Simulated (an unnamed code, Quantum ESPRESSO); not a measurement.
# Polarisability and absorbance of two-dimensional ZrSeS (model structure), part 3 of 4

Wanted: the polarisability per area and the absorbance of a ZrSeS (model structure) sheet. The structure is a model built here, which may or may not match a known phase. The cell is first relaxed with the unnamed code.

Quantum ESPRESSO 7.5; DFT, PBE, plane waves with norm-conserving potentials (PseudoDojo), scalar-relativistic, independent-particle optical response without local fields and without the non-local commutator.

So far. Step 3 (Ground state): There is a gap, 0.77 eV on this mesh (points off the mesh can give less), so no carriers' term is needed.

### Step 4. Ground state with the final occupations

Level of this step: DFT, PBE, plane waves with norm-conserving potentials (PseudoDojo), scalar-relativistic, ground state (Quantum ESPRESSO).

The ground state once more, with the occupations that the first run showed to fit.

File scf.in:

```
&control
  calculation = 'scf'
  prefix = 'x'
  outdir = './tmp'
  pseudo_dir = './'
  verbosity = 'high'
/
&system
  ibrav = 0
  nat = 3
  ntyp = 3
  ecutwfc = 70
  occupations = 'fixed'
/
&electrons
  conv_thr = 1e-09
  electron_maxstep = 100
/
ATOMIC_SPECIES
  Zr 1.0 Zr.upf
  Se 1.0 Se.upf
  S 1.0 S.upf
CELL_PARAMETERS angstrom
  3.743865944500 0.000000003030 0.000000000000
  -1.871932974874 3.242283014785 0.000000000000
  0.000000000000 0.000000000000 18.920309110000
ATOMIC_POSITIONS crystal
  Zr 0.000000000000 0.000000000000 0.493372684100
  Se 0.666666666667 0.333333333333 0.579887842900
  S 0.333333333333 0.666666666667 0.420112157100
K_POINTS automatic
  7 7 1 0 0 0
```

Launch:

```console
$ mpirun -n 4 pw.x -nk 4 -in scf.in
```

The program printed:

```text
[banner, memory and clock lines left out]

     using ibrav=0 with symmetry is DISCOURAGED, use correct ibrav instead

     G-vector sticks info

     bravais-lattice index     =            0
     lattice parameter (alat)  =       7.0749  a.u.
     unit-cell volume          =    1549.8727 (a.u.)^3
     number of atoms/cell      =            3
     number of atomic types    =            3
     number of electrons       =        34.00
     number of Kohn-Sham states=           17
     kinetic-energy cutoff     =      70.0000  Ry
     charge density cutoff     =     280.0000  Ry
     scf convergence threshold =      1.0E-09
     mixing beta               =       0.7000
     number of iterations used =            8  plain     mixing
     Exchange-correlation= PBE
                           (   1   4   3   4   0   0   0)

     celldm(1)=   7.074881  celldm(2)=   0.000000  celldm(3)=   0.000000
     celldm(4)=   0.000000  celldm(5)=   0.000000  celldm(6)=   0.000000

     crystal axes: (cart. coord. in units of alat)
               a(1) = (   1.000000   0.000000   0.000000 )
               a(2) = (  -0.500000   0.866025   0.000000 )
               a(3) = (   0.000000   0.000000   5.053682 )

     reciprocal axes: (cart. coord. in units 2 pi/alat)
               b(1) = (  1.000000  0.577350 -0.000000 )
               b(2) = ( -0.000000  1.154701  0.000000 )
               b(3) = (  0.000000 -0.000000  0.197876 )

     ./Zr.upf
     Pseudo is Norm-conserving + core correction, Zval = 12.0
     Generated using ONCVPSP code by D. R. Hamann
     Using radial grid of 1622 points,  6 beta functions with:
                l(1) =   0
                l(2) =   0
                l(3) =   1
                l(4) =   1
                l(5) =   2
                l(6) =   2

     ./Se.upf
     Pseudo is Norm-conserving + core correction, Zval = 16.0
     Generated using ONCVPSP code by D. R. Hamann
     Using radial grid of 1214 points,  6 beta functions with:
                l(1) =   0
                l(2) =   0
                l(3) =   1
                l(4) =   1
                l(5) =   2
                l(6) =   2

     ./S.upf
     Pseudo is Norm-conserving + core correction, Zval =  6.0
     Generated using ONCVPSP code by D. R. Hamann
     Using radial grid of 1146 points,  6 beta functions with:
                l(1) =   0
                l(2) =   0
                l(3) =   1
                l(4) =   1
                l(5) =   2
                l(6) =   2

     atomic species   valence    mass     pseudopotential
     Zr               12.00     1.00000     Zr( 1.00)
     Se               16.00     1.00000     Se( 1.00)
     S                 6.00     1.00000     S ( 1.00)

      6 Sym. Ops. (no inversion) found

                                    s                        frac. trans.

     [... symmetry matrices left out ...]
   Cartesian axes

     site n.     atom                  positions (alat units)
         1        Zr     tau(   1) = (   0.0000000   0.0000000   2.4933488  )
         2        Se     tau(   2) = (   0.5000000   0.2886751   2.9305689  )
         3        S      tau(   3) = (  -0.0000000   0.5773503   2.1231134  )

   Crystallographic axes

     site n.     atom                  positions (cryst. coord.)
         1        Zr     tau(   1) = (  0.0000000  0.0000000  0.4933727  )
         2        Se     tau(   2) = (  0.6666667  0.3333333  0.5798878  )
         3        S      tau(   3) = (  0.3333333  0.6666667  0.4201122  )

     number of k points=     8
                       cart. coord. in units 2pi/alat
        k(    1) = (   0.0000000   0.0000000   0.0000000), wk =   0.0408163
        k(    2) = (  -0.0000000   0.1649572   0.0000000), wk =   0.2448980
        k(    3) = (  -0.0000000   0.3299144   0.0000000), wk =   0.2448980
        k(    4) = (  -0.0000000   0.4948717   0.0000000), wk =   0.2448980
        k(    5) = (   0.1428571   0.2474358   0.0000000), wk =   0.2448980
        k(    6) = (   0.1428571   0.4123930   0.0000000), wk =   0.4897959
        k(    7) = (   0.1428571   0.5773503   0.0000000), wk =   0.2448980
        k(    8) = (   0.2857143   0.4948717   0.0000000), wk =   0.2448980

                       cryst. coord.
        k(    1) = (   0.0000000   0.0000000   0.0000000), wk =   0.0408163
        k(    2) = (   0.0000000   0.1428571   0.0000000), wk =   0.2448980
        k(    3) = (   0.0000000   0.2857143   0.0000000), wk =   0.2448980
        k(    4) = (   0.0000000   0.4285714   0.0000000), wk =   0.2448980
        k(    5) = (   0.1428571   0.1428571   0.0000000), wk =   0.2448980
        k(    6) = (   0.1428571   0.2857143   0.0000000), wk =   0.4897959
        k(    7) = (   0.1428571   0.4285714   0.0000000), wk =   0.2448980
        k(    8) = (   0.2857143   0.2857143   0.0000000), wk =   0.2448980

     Dense  grid:   122525 G-vectors     FFT dimensions: (  40,  40, 192)

     Initial potential from superposition of free atoms

     starting charge      33.9975, renormalised to      34.0000

     negative rho (up, down):  3.058E-05 0.000E+00
     Starting wfcs are   23 randomized atomic wfcs

     Self-consistent Calculation

     iteration #  1     ecut=    70.00 Ry     beta= 0.70
     Davidson diagonalization with overlap

------------------
     ethr =  1.00E-02,  avg # of iterations =  2.0

     Threshold (ethr) on eigenvalues was too large:
     Diagonalizing with lowered threshold

     Davidson diagonalization with overlap

------------------
     ethr =  5.17E-04,  avg # of iterations =  2.0

     negative rho (up, down):  1.884E-06 0.000E+00

     total energy              =    -366.03509797 Ry
     estimated scf accuracy    <       0.17337599 Ry

     iteration #  2     ecut=    70.00 Ry     beta= 0.70
     Davidson diagonalization with overlap

------------------
     ethr =  5.10E-04,  avg # of iterations =  5.8

     negative rho (up, down):  5.976E-07 0.000E+00

     total energy              =    -366.04056580 Ry
     estimated scf accuracy    <       0.26063985 Ry

     iteration #  3     ecut=    70.00 Ry     beta= 0.70
     Davidson diagonalization with overlap

------------------
     ethr =  5.10E-04,  avg # of iterations =  4.8

     negative rho (up, down):  5.574E-08 0.000E+00

     total energy              =    -366.09433997 Ry
     estimated scf accuracy    <       0.03582277 Ry

     iteration #  4     ecut=    70.00 Ry     beta= 0.70
     Davidson diagonalization with overlap

------------------
     ethr =  1.05E-04,  avg # of iterations =  4.6

     negative rho (up, down):  1.183E-08 0.000E+00

     total energy              =    -366.09944837 Ry
     estimated scf accuracy    <       0.01104908 Ry

     iteration #  5     ecut=    70.00 Ry     beta= 0.70
     Davidson diagonalization with overlap

------------------
     ethr =  3.25E-05,  avg # of iterations =  4.1

     total energy              =    -366.10192840 Ry
     estimated scf accuracy    <       0.00136995 Ry

     iteration #  6     ecut=    70.00 Ry     beta= 0.70
     Davidson diagonalization with overlap

------------------
     ethr =  4.03E-06,  avg # of iterations =  3.8

     total energy              =    -366.10208640 Ry
     estimated scf accuracy    <       0.00016629 Ry

     iteration #  7     ecut=    70.00 Ry     beta= 0.70
     Davidson diagonalization with overlap

------------------
     ethr =  4.89E-07,  avg # of iterations =  4.9

     total energy              =    -366.10213730 Ry
     estimated scf accuracy    <       0.00001814 Ry

     iteration #  8     ecut=    70.00 Ry     beta= 0.70
     Davidson diagonalization with overlap

------------------
     ethr =  5.34E-08,  avg # of iterations =  3.4

     total energy              =    -366.10213932 Ry
     estimated scf accuracy    <       0.00000231 Ry

     iteration #  9     ecut=    70.00 Ry     beta= 0.70
     Davidson diagonalization with overlap

------------------
     ethr =  6.80E-09,  avg # of iterations =  5.6

     total energy              =    -366.10214051 Ry
     estimated scf accuracy    <       0.00000083 Ry

     iteration # 10     ecut=    70.00 Ry     beta= 0.70
     Davidson diagonalization with overlap

------------------
     ethr =  2.44E-09,  avg # of iterations =  3.8

     total energy              =    -366.10214055 Ry
     estimated scf accuracy    <       0.00000012 Ry

     iteration # 11     ecut=    70.00 Ry     beta= 0.70
     Davidson diagonalization with overlap

------------------
     ethr =  3.51E-10,  avg # of iterations =  5.4

     total energy              =    -366.10214061 Ry
     estimated scf accuracy    <       0.00000005 Ry

     iteration # 12     ecut=    70.00 Ry     beta= 0.70
     Davidson diagonalization with overlap

------------------
     ethr =  1.33E-10,  avg # of iterations =  2.0

     total energy              =    -366.10214061 Ry
     estimated scf accuracy    <       0.00000002 Ry

     iteration # 13     ecut=    70.00 Ry     beta= 0.70
     Davidson diagonalization with overlap

------------------
     ethr =  5.75E-11,  avg # of iterations =  5.1

     total energy              =    -366.10214061 Ry
     estimated scf accuracy    <          1.9E-09 Ry

     iteration # 14     ecut=    70.00 Ry     beta= 0.70
     Davidson diagonalization with overlap

------------------
     ethr =  5.59E-12,  avg # of iterations =  2.6

     End of self-consistent calculation

          k = 0.0000 0.0000 0.0000 ( 15407 PWs)   bands (ev):

   -50.7515 -48.0349 -48.0349 -48.0214 -48.0214 -48.0127 -28.7943 -28.6732
   -28.6732 -14.2053 -13.2039  -5.4068  -4.2618  -4.2618  -2.5183  -1.4182
    -1.4182

     occupation numbers
     1.0000   1.0000   1.0000   1.0000   1.0000   1.0000   1.0000   1.0000
     1.0000   1.0000   1.0000   1.0000   1.0000   1.0000   1.0000   1.0000
     1.0000

          k =-0.0000 0.1650 0.0000 ( 15377 PWs)   bands (ev):

   -50.7490 -48.0350 -48.0347 -48.0210 -48.0208 -48.0123 -28.7855 -28.7133
   -28.6819 -14.0237 -13.2119  -5.1728  -4.6128  -4.1689  -2.6742  -2.1369
    -1.9238

     occupation numbers
     1.0000   1.0000   1.0000   1.0000   1.0000   1.0000   1.0000   1.0000
     1.0000   1.0000   1.0000   1.0000   1.0000   1.0000   1.0000   1.0000
     1.0000

          k =-0.0000 0.3299 0.0000 ( 15350 PWs)   bands (ev):

   -50.7433 -48.0348 -48.0343 -48.0211 -48.0210 -48.0119 -28.8031 -28.7644
   -28.7012 -13.6133 -13.2003  -5.1293  -4.6133  -4.0498  -4.0188  -2.3774
    -2.2728

     occupation numbers
     1.0000   1.0000   1.0000   1.0000   1.0000   1.0000   1.0000   1.0000
     1.0000   1.0000   1.0000   1.0000   1.0000   1.0000   1.0000   1.0000
     1.0000

     [... further k points left out ...]

     highest occupied level (ev):    -1.4182

!    total energy              =    -366.10214061 Ry
     estimated scf accuracy    <          7.5E-10 Ry

     The total energy is the sum of the following terms:
     one-electron contribution =   -1350.93704681 Ry
     hartree contribution      =     672.40976608 Ry
     xc contribution           =     -74.78564769 Ry
     ewald contribution        =     387.21078781 Ry

     convergence has been achieved in  14 iterations

     XML data file, charge density, pseudopotentials, collected wavefunctions

```

### Step 5. Bands on the whole mesh, 17×17×1

The response needs many more empty bands than the density does.

This step: DFT, PBE, plane waves with norm-conserving potentials (PseudoDojo), scalar-relativistic, bands at fixed density (Quantum ESPRESSO 7.5).

nscf.in, as its differences from scf.in of step 4:

```diff
@@ -1,3 +1,3 @@
 &control
-  calculation = 'scf'
+  calculation = 'nscf'
   prefix = 'x'
@@ -5,3 +5,2 @@
   pseudo_dir = './'
-  verbosity = 'high'
 /
@@ -13,2 +12,5 @@
   occupations = 'fixed'
+  nbnd = 50
+  nosym = .true.
+  noinv = .true.
 /
@@ -17,2 +19,3 @@
   electron_maxstep = 100
+  diago_full_acc = .true.
 /
@@ -31,2 +34,2 @@
 K_POINTS automatic
-  7 7 1 0 0 0
+  17 17 1 0 0 0
```

Launch:

```console
$ mpirun -n 4 pw.x -nk 4 -in nscf.in
```

The program printed:

```text
[banner, memory and clock lines left out]

     Atomic positions and unit cell read from directory:

     G-vector sticks info

     bravais-lattice index     =            0
     lattice parameter (alat)  =       7.0749  a.u.
     unit-cell volume          =    1549.8727 (a.u.)^3
     number of atoms/cell      =            3
     number of atomic types    =            3
     number of electrons       =        34.00
     number of Kohn-Sham states=           50
     kinetic-energy cutoff     =      70.0000  Ry
     charge density cutoff     =     280.0000  Ry
     Exchange-correlation= PBE
                           (   1   4   3   4   0   0   0)

     celldm(1)=   7.074881  celldm(2)=   0.000000  celldm(3)=   0.000000
     celldm(4)=   0.000000  celldm(5)=   0.000000  celldm(6)=   0.000000

     crystal axes: (cart. coord. in units of alat)
               a(1) = (   1.000000   0.000000   0.000000 )
               a(2) = (  -0.500000   0.866025   0.000000 )
               a(3) = (   0.000000   0.000000   5.053682 )

     reciprocal axes: (cart. coord. in units 2 pi/alat)
               b(1) = (  1.000000  0.577350 -0.000000 )
               b(2) = ( -0.000000  1.154701  0.000000 )
               b(3) = (  0.000000 -0.000000  0.197876 )

     ./Zr.upf
     Pseudo is Norm-conserving + core correction, Zval = 12.0
     Generated using ONCVPSP code by D. R. Hamann
     Using radial grid of 1622 points,  6 beta functions with:
                l(1) =   0
                l(2) =   0
                l(3) =   1
                l(4) =   1
                l(5) =   2
                l(6) =   2

     ./Se.upf
     Pseudo is Norm-conserving + core correction, Zval = 16.0
     Generated using ONCVPSP code by D. R. Hamann
     Using radial grid of 1214 points,  6 beta functions with:
                l(1) =   0
                l(2) =   0
                l(3) =   1
                l(4) =   1
                l(5) =   2
                l(6) =   2

     ./S.upf
     Pseudo is Norm-conserving + core correction, Zval =  6.0
     Generated using ONCVPSP code by D. R. Hamann
     Using radial grid of 1146 points,  6 beta functions with:
                l(1) =   0
                l(2) =   0
                l(3) =   1
                l(4) =   1
                l(5) =   2
                l(6) =   2

     atomic species   valence    mass     pseudopotential
     Zr               12.00     1.00000     Zr( 1.00)
     Se               16.00     1.00000     Se( 1.00)
     S                 6.00     1.00000     S ( 1.00)

     No symmetry found

   Cartesian axes

     site n.     atom                  positions (alat units)
         1        Zr     tau(   1) = (   0.0000000   0.0000000   2.4933488  )
         2        Se     tau(   2) = (   0.5000000   0.2886751   2.9305689  )
         3        S      tau(   3) = (  -0.0000000   0.5773503   2.1231134  )

     number of k points=   289

     Number of k-points >= 100: set verbosity='high' to print them.

     Dense  grid:   122525 G-vectors     FFT dimensions: (  40,  40, 192)

     The potential is recalculated from file :

     Starting wfcs are   23 randomized atomic wfcs +   27 random wfcs

     Band Structure Calculation
     Davidson diagonalization with overlap
     c_bands:  1 eigenvalues not converged
     c_bands:  1 eigenvalues not converged

     ethr =  2.94E-12,  avg # of iterations = 62.3

     End of band structure calculation

     Number of k-points >= 100: set verbosity='high' to print the bands.

     highest occupied, lowest unoccupied level (ev):    -1.4182   -0.6745

     XML data file, pseudopotentials, collected wavefunctions

[... left out ...]
nverged
     c_bands:  1 eigenvalues not converged

     ethr =  2.94E-12,  avg # of iterations = 62.3

     End of band structure calculation

     Number of k-points >= 100: set verbosity='high' to print the bands.

     highest occupied, lowest unoccupied level (ev):    -1.4182   -0.6745

     XML data file, pseudopotentials, collected wavefunctions

```

(Continued in part 4 of 4.)

[Machine, clock, banner and «Message from routine» lines are left out of the logs.]

[Logs are printed without paths, hosts, clocks, repeated set-up lines and the standing remarks that a program may print on its own settings, such as how far it seeks lower states.]

[Hosts, paths, dates, database ids (printed as entryN), source tags and the programs' standing remarks are cut or masked in the printed files.]
